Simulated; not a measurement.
The absorbance of the free sheet against photon energy computed for TaSF3 (model structure).

Method: DFT, PBE, plane-wave PAW, default files, with spin-orbit coupling, independent-particle optical response without local fields. Run with response mesh 12×12×1, line width 0.05 eV, cutoff 420 eV, fixed occupations, spin orbit on, geometry relaxed. Values taken over the cell's volume include its vacuum. The program's warnings: optics gap not shown off mesh. Excitons and phonon-assisted transitions are missing, and so are local fields; PBE gaps are as a rule too small, which pulls the onset down and the polarisability up.

The absorbance of the free sheet has structure finer than the step of the table below, so its rows give means over 1 eV, whole bins alone (the curve runs from 0 to 20 eV). Peaks (eV: height): E ∥ x 8.4: 9.74, 10.7: 11.8, 11.4: 8.73, 12.1: 8.39, 12.8: 8.26, 13.5: 7.66, 14.1: 7.38; E ∥ y 0.6: 5.12, 2.8: 18.2, 4.5: 17.2, 9.3: 4.38, 14.6: 4.46.

Table of absorbance of the free sheet by photon energy; means over each step:

```
photon energy (eV)  E ∥ x (%)  E ∥ y (%)
                 1      0.178       3.21
                 2      0.580       2.45
                 3      0.844       8.26
                 4      0.916       6.90
                 5      0.767       7.45
                 6      0.779       3.51
                 7       2.02       3.12
                 8       3.51       2.89
                 9       3.37       2.98
                10       5.88       2.28
                11       8.61       1.84
                12       6.62       1.83
                13       7.25       1.99
                14       6.00       2.50
                15       5.62       2.51
                16       4.45       2.19
                17       3.66       1.72
                18       2.74       1.56
                19       2.89       1.77
```

Question: Read off the main features.

Distinct peaks of the absorbance of the free sheet (E ∥ x) stand at 8.45, 10.65, 11.40, 12.05 and 12.75 eV; the one at 10.7 eV is strongest. It passes 3 % of its top at 1.45 eV. Light drives vertical transitions, so the absorption sets in only above the least direct gap, 0.46 eV, apart from the broadening.

Measured cost: 8.7 min on 4 threads of Intel Xeon 6975P-C (Granite Rapids), shared host (SCF and optical response, PBE, spin-orbit, TaSF3, 5 atoms, k-mesh 9×9×1, cutoff 420 eV, dense mesh 12×12×1).

[Logs are printed without paths, hosts, clocks, repeated set-up lines and the standing remarks that a program may print on its own settings, such as how far it seeks lower states.]

[Hosts, paths, dates, database ids (printed as entryN), source tags and the programs' standing remarks are cut or masked in the printed files.]
